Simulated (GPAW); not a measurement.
An input for GPAW 26.7.0 (GaN (P6_3mc)):

```python
import json
import numpy as np
from gpaw.mpi import world
from gpaw.response.g0w0 import G0W0

gw = G0W0('full.gpw',
    filename='gw',
    kpts=[0],
    bands=(6, 10),
    ecut=100,
    nbands=103,
    integrate_gamma='WS',
    ppa=True)
gw.calculate()
res = {mode: {k: v for k, v in r.items() if k != 'sigma_eskwn'}
       for mode, r in gw.all_results.items()}

if world.rank == 0:
    with open('result.json', 'w') as f:
        json.dump(res, f, default=lambda x: x.tolist())
```

The database entry behind the starting cell has ideal inner coordinates that were not refined, so it need not match the best structure at ambient conditions.

```sh
mpirun -n 8 gpaw python run.py
```

The stored states that it reads are on a 6×6×4 mesh. Symmetry: P6_3mc, No. 186, hexagonal system. The conventional cell has a = 3.190 Å, b = 3.190 Å, c = 5.189 Å, α = 90.00°, β = 90.00°, γ = 120.00°. Nearest to Ga lie 4 N at 1.95 Å. N has 4 Ga at 1.95 Å nearest. Farther neighbours and most contacts between anions are not listed.

**Question.** Estimate wall time and host memory on 8 MPI ranks of Intel Xeon 6975P-C (Granite Rapids), shared host.

It took 74 s; on shared hardware allow 37 s to 2.5 min. Peak host memory was 2.3 GiB.

The screening grows as filled bands × empty bands × pairs of k points, times the square of the screening basis for the matrix.

[Paths, hosts, dates, memory and timing lines, banners, echoed tables and standing remarks are left out of the program output.]

[Logs are printed without paths, hosts, clocks, repeated set-up lines and the standing remarks that a program may print on its own settings, such as how far it seeks lower states.]

[Runs of the session that timed out or met a known fault of the program may be left out.]

[Hosts, paths, dates, database ids (printed as entryN), source tags and the programs' standing remarks are cut or masked in the printed files.]
